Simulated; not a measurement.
# Mg_Ga (−1) in a 54-atom cell of GaN (F-43m), part 2 of 2

Wanted: the geometry of Mg_Ga at charge −1 in GaN (F-43m), and the states that it brings. We take a cell of 54 host atoms with 1 Ga taken out and 1 Mg put in.

Plane-wave PAW DFT, r2SCAN; relaxation and single points of a defect supercell at fixed charge in a uniform background.

So far: Set-up; Relaxation, r2SCAN.

## (3) Single point on the relaxed structure

Level of this step: plane-wave PAW DFT, r2SCAN; single point of a charged defect supercell on the structure relaxed with r2SCAN; PAW set soft_1.

This run also reports how far each state near the gap is spread.

The input, qm1.point/input.yaml:

```yaml
crystal:
  checkpoint: "../qm1.relax.run"
  host: checkpoint
total_charge: -1
basis:
  ecutwfc: 500
  xc_grid: 2
hamiltonian:
  xc: r2scan
  pseudopotentials: { kind: paw, paw: { folder: soft_1 } }
kpoints:
  mp_grid: { grid: [2, 2, 2], shift: [0.5, 0.5, 0.5] }
scf:
  occupations: { method: fermi_dirac, width: 0.01 }
  max_iter: 80
output:
  forces: true
  eigenvalues: true
  charged_corrections:
    epsilon: 6.0
    static_epsilon: 10.56
    defect_position: [0.333333, 0.666667, 0.666667]
  eigenstates: { localisation: true }
  populations: true
  band_densities: [{ bands: [v1, v1] }, { bands: [c1, c1] }]
  write_density: true
  write_potential: true
  volumetric_format: npy
checkpoint:
  read: "../qm1.relax.run"
  write: "../qm1.point.run"
  compress: false
  write_wavefunctions: false
  write_every: 100000
```

Command:

```
> dft run input.yaml --threads 4 --pin off --max-ram 15073MiB --backend cpu --events-out ev --progress --plain --runs-dir out
```

Numbers of over 12 decimals in the logs are rounded to 6 here.

The program printed:

```text
[...]
Warning: the atoms were moved onto the symmetric positions of the space group found under crystal.symmetry.tolerance 1.0e-5 (fractional; [...]
Warning: checkpoint.read: the run can stay near the saved state's solution: 31 site(s) moved relative to the saved geometry (max |Δs| = 3.062e-6 fractional); [...]
crystal.checkpoint: the structure is that of <dir>, a `relax` run, at its step 5: its result, under r2scan at a charge of -1 e; 54 atoms read, 0 with a starting moment; crystal.structure_sha256 for this input is
[...]
Crystal: 54 atoms, lattice volume = 614.353 Å³
Basis set: ecut = 500 eV, 15593 PW (Γ), exchange–correlation on 144×144×144 points (8 copies of the dense FFT grid, shifted against one another)
Bands: 296, of which v1, the nominal top of the filled ones, is band 242 counted from 1 (241 counted from 0)
Symmetry: 1 space group operations
k-points: 4 of 8 (time reversal used)
[...]
SCF iter   2: F=-110887.667153 eV  HF=-110887.667153 eV  |F-HF|=1.14e-9  |Δ(HF+E_count)|=   3.11e-8  Δρ=2.07e-6  dr2=1.08e-8  dr2_τ=1.77e-10  ethr=7.43e-12  ⟨swp⟩=6.8  Hψ=7850  notcnv=0
SCF 1 converged in 2 iterations: F = -110887.667153 eV  dr2 = 1.08e-8
[...]
SCF converged after 2 iterations
Free energy (F): -110887.667153 eV
[...]
Internal energy: -110887.667153 eV  (E = F + TS)
E sigma→0 (E₀):  -110887.667153 eV
Fermi energy:    10.791489 eV
[...]
--- Forces (eV/Å), atoms counted from 1 ---
  atom   1  Ga    -0.00104462    -0.00006885    -0.00009013
  atom   2  N      0.00018591    -0.00021943    -0.00053248
  [... 2 atoms left out ...]
  atom   5  Ga    -0.00116622     0.00134701    -0.00112945
  [... 7 atoms left out ...]
  atom  13  Ga    -0.00119420    -0.00109752     0.00131145
  [... 3 atoms left out ...]
  atom  17  Ga     0.00100453     0.00102552     0.00099614
  atom  18  N      0.00143253    -0.00080684    -0.00083040
  [... 6 atoms left out ...]
  atom  25  Ga    -0.00094897    -0.00132092     0.00122515
  [... 3 atoms left out ...]
  atom  29  Ga     0.00124106     0.00097213     0.00104114
  atom  30  N     -0.00031865     0.00084720    -0.00091156
  [... 3 atoms left out ...]
  atom  34  N     -0.00009322    -0.00066901     0.00061794
  atom  35  Mg    -0.00154457     0.00024522    -0.00077293
  atom  36  N      0.00112237     0.00064250     0.00063474
  [... 18 atoms left out ...]
  max |Σ_I F_I| component: 1.02e-2 eV/Å
--- Charged-cell corrections in eV (Makov–Payne, q = -1.000 e, ε = 6.000 of the electrons, 10.560 with the ions) ---
[...]
E_corr1          = +0.407697  (monopole, q²α_M/2εL)
  F Makov-Payne    = n/a  (the rows are of the electrons' constant alone; dft place-levels tells what screens the charge)
[...]
--- Band table (eV) ---
[...]
[... further k-points left out ...]
--- Löwdin populations: 54 sites ---
  site symbol       q [e]
     0     Ga     12.1795
     1      N      5.8147
  [... 2 atoms left out ...]
     4     Ga     12.2007
  [... 7 atoms left out ...]
    12     Ga     12.2007
  [... 3 atoms left out ...]
    16     Ga     12.2006
    17      N      6.0056
  [... 6 atoms left out ...]
    24     Ga     12.2007
  [... 3 atoms left out ...]
    28     Ga     12.2006
    29      N      6.0056
  [... 3 atoms left out ...]
    33      N      6.0056
    34     Mg      8.3765
    35      N      6.0058
  [... 18 atoms left out ...]
  spilling = 0.001840 (of n_electrons = 484.000000)
--- Band densities, each state counted as filled ---
  window                                       electrons  max residual (eV)  cut levels
  bands: [v1, v1]                               2.000000            5.1e-10           1
  bands: [c1, c1]                               2.000000             7.6e-6           0
```

It took 77 s on 4 threads of Arm Neoverse V1, shared host; peak memory 4.3 GiB; 5.1 min of CPU time.

From eigenstates.tsv, first k-point; energies on the run's zero. The participation number counts the atoms that a state is spread over, of 54; bands count from 0.

| spin | band | energy (eV) | occupation | participation | largest share on | share |
| --- | --- | --- | --- | --- | --- | --- |
| both | 236 | 8.699 | 2.00 | 27.1 | N28 | 0.07 |
| both | 237 | 8.837 | 2.00 | 7.2 | N36 | 0.33 |
| both | 238 | 8.933 | 2.00 | 23.3 | N18 | 0.11 |
| both | 239 | 8.933 | 2.00 | 23.3 | N30 | 0.13 |
| both | 240 | 9.358 | 2.00 | 22.1 | N18 | 0.13 |
| both | 241 | 9.358 | 2.00 | 22.1 | N30 | 0.13 |
| both | 242 | 12.218 | 0.00 | 52.5 | N2 | 0.02 |
| both | 243 | 13.948 | 0.00 | 52.2 | Ga37 | 0.03 |
| both | 244 | 13.987 | 0.00 | 50.1 | Ga11 | 0.03 |
| both | 245 | 13.987 | 0.00 | 50.1 | Ga27 | 0.03 |
| both | 246 | 14.010 | 0.00 | 48.5 | N10 | 0.03 |

Under r2SCAN at the first k-point of a 2×2×2 shifted mesh, the highest filled state is spread over 22 of 54 atoms, and the lowest empty one, 2.86 eV above it, is spread over 53 of 54 atoms.

Löwdin populations of the atoms near the centre, and their excess over far atoms of the same element, which can also hold differences between inequivalent host sites (the log counts sites from 0):

| atom | distance from the centre (Å) | electrons | excess |
| --- | --- | --- | --- |
| Mg35 | 0.01 | 8.377 | - |
| N18 | 2.02 | 6.006 | 0.188 |
| N30 | 2.02 | 6.006 | 0.188 |
| N34 | 2.03 | 6.006 | 0.188 |
| N36 | 2.03 | 6.006 | 0.188 |
| Ga17 | 3.17 | 12.201 | 0.022 |
| Ga13 | 3.17 | 12.201 | 0.022 |
| Ga29 | 3.17 | 12.201 | 0.022 |

Smooth density of the highest filled band in the ac plane at fractional y = 0.667, through the centre, with atoms of Ga and Mg within 0.45 Å of it.

Ten steps, logarithmic in the rise over the least value, from '0' (0.00 × 1e-2 Å⁻³) to '9' (4.72 × 1e-2 Å⁻³), each cell a mean:
```
774101103652122213652123214
333100001232110000221000012
554321012455320002343210024
666654212466642112456542024
567886421257764211357764213
236998631124776421135776411
304799745402466434202566435
852477641651234336741245447
763135434153012213652012214
122112223554310000122100100
233200125777641001233210001
345420024799863101345421001
245542102689975210245542100
013554222257875332113554211
201354336403566446401354324
630133227841456547851133225
542011114762244424763101102
121100001332112211333200000
333210012455310013555420001
345421002467642013577642001
245542100357763101467764210
013554221025775311135776422
401354325302565335303577546
851123226731344336741355448
```
Columns run along a (9.5 Å), rows up along c (9.5 Å). Atoms in or near the plane, at fractional coordinates: Ga at (0.00, 0.00), Ga at (0.00, 0.33), Ga at (0.00, 0.67), Ga at (0.34, 0.00), Ga at (0.34, 0.33), Mg at (0.33, 0.67), Ga at (0.67, 0.00), Ga at (0.67, 0.33), Ga at (0.67, 0.67).

Smooth density of the lowest empty band in the ac plane at fractional y = 0.667, through the centre, with atoms of Ga and Mg within 0.45 Å of it.

Ten even steps from '_' (-1.48 × 1e-2 Å⁻³) to '@' (0.83 × 1e-2 Å⁻³), each cell a mean:
```
==**%%%%##########==**##########%%##--**%%%%########**
######%%##########################%%####%%%%##########
******############********############**############**
**####****######******####****######**######**######**
**##%%%%**************##%%##**######**##@@@@##**######
****##%%##************##%%##****######**%%@@%%****####
####**********************##****##**####**####****##**
..**##************************####==::**####****####==
==**%%####******************########==**%%%%######%%##
######%%######************##############%%%%%%%%##%%%%
##****##########************##########**######%%%%####
**######**########**********########**######**##%%####
**##@@@@##**##%%##****######**##%%##**##@@@@##**##%%##
##**%%@@%%**##%%%%##**##%%%%**##%%%%##**%%@@%%**##%%%%
####**####**####**####**######**##**####**####**####**
__**##******####==..**##********##--..######****####--
--**%%%%######%%##==**####****####**==**%%%%######%%##
####%%%%%%####%%%%######################%%%%%%%%%%%%%%
##****####%%%%######******##########******####%%%%####
**######**##%%%%##****##****########**######**##%%%%##
**##@@@@##**##%%##**##%%@@##**##%%##**##@@@@##**##%%##
##**%%@@%%**##%%%%##**%%@@%%####%%%%##**%%@@%%**##%%%%
####**####**##########**####**##########**####****####
..**##******####==::**##******####--__**##********##==
```
Columns run along a (9.5 Å), rows up along c (9.5 Å). Atoms in or near the plane, at fractional coordinates: Ga at (0.00, 0.00), Ga at (0.00, 0.33), Ga at (0.00, 0.67), Ga at (0.34, 0.00), Ga at (0.34, 0.33), Mg at (0.33, 0.67), Ga at (0.67, 0.00), Ga at (0.67, 0.33), Ga at (0.67, 0.67).

Valence density in the ac plane at fractional y = 0.667, through the centre, with atoms of Ga and Mg within 0.45 Å of it. It is the smooth field of the valence electrons, not physical close to the nuclei.

Ten steps, logarithmic in the rise over the least value, from '0' (0 e/Å³) to '9' (36 e/Å³), each cell a mean:
```
973100026973100026973100026
442100001342100001342100001
111100000111100000111100000
122100000112110000112110000
122210000012221000122221000
122221001012221122112321122
522211146521121246521221246
962110048961011159962111149
873100016873000026873100025
332100000331000001332100001
111100000011000000111100000
112110000111100000112110000
122221000112211000122221000
112321122112221122112321122
522221246522222246521221246
962111148962111159962111149
973100025873100026973100026
342100001342100001342100001
111100000111100000111100000
112110000112110000112110000
122221000122221000122221000
112321112112321122112321112
521221246522221246521221246
962111148962111149962111149
```
Columns run along a (9.5 Å), rows up along c (9.5 Å). Atoms in or near the plane, at fractional coordinates: Ga at (0.00, 0.00), Ga at (0.00, 0.33), Ga at (0.00, 0.67), Ga at (0.34, 0.00), Ga at (0.34, 0.33), Mg at (0.33, 0.67), Ga at (0.67, 0.00), Ga at (0.67, 0.33), Ga at (0.67, 0.67).

From the caveats of place-levels on the r2SCAN run of this state at a 2×2×2 shifted mesh, each cut to its opening words:

- charge −1: it parts from the run at its places by a charge that spreads by about 2.3 Å along one vector (1.3 Å or more is wide), by its potential at epsilon 6, taken for [...]
- charge −1: its alignment with the host at atomic sites is doubtful: the mean over the far sites moves by +0.1306 eV from their farther parts to their nearer, more than [...]

## (4) What came out

```json
{
 "charge": "−1",
 "total moment": "none, the run has no spin polarisation",
 "energy gained in the first finished relaxation of this state as set up": "1.75 eV, from the randomly displaced start",
 "largest displacement from the ideal sites": "0.07 Å",
 "neighbours of Mg35": "N 2.02, N 2.02, N 2.02, N 2.02, Ga 3.17, Ga 3.17, Ga 3.17, Ga 3.17, Ga 3.17, Ga 3.17, Ga 3.17, Ga 3.17, Ga 3.17, Ga 3.17 Å",
 "move of Mg35 off its site": "0.00 Å",
 "highest filled state at the first k-point": "spread over 22 of 54 atoms",
 "lowest empty state at the first k-point": "2.86 eV above it, spread over 53 of 54 atoms"
}
```

**Reading.** At charge −1 the cell relaxes by 1.75 eV from its start (a figure that depends in part on that start) in its first finished relaxation; after the last one (r2SCAN) atoms stand up to 0.07 Å from the ideal sites; at the first k-point the highest filled state is spread over 22 of 54 atoms and the lowest empty one lies 2.86 eV above it. place-levels (r2SCAN) holds charge −1 at 0 μB, and puts (0/−1) at 0.15 eV above the valence top, with a gap of 2.17 eV. The energy fell by 1.748 eV from the randomly displaced start; against the sites as typed, N18 ends farthest off, by 0.07 Å, once the mean shift is taken out. Against a neutral run at the same places, place-levels reads the difference in charge as wide (2.29 Å where it is widest against the cell, wide from 1.35 Å); the carrier so read can be that of either run. Keep in mind: r2SCAN makes the gap too small and tends to spread out bound carriers.

[Logs are printed without paths, hosts, clocks, repeated set-up lines and the standing remarks that a program may print on its own settings, such as how far it seeks lower states.]

[Hosts, paths, dates, database ids (printed as entryN), source tags and the programs' standing remarks are cut or masked in the printed files.]

[A defect's name tells the site on which it was built; relaxed atoms can leave that site.]

[For some hosts the program warned that the k-mesh of the response run may be too coarse for force constants and the static dielectric constant; such warnings are not shown here.]
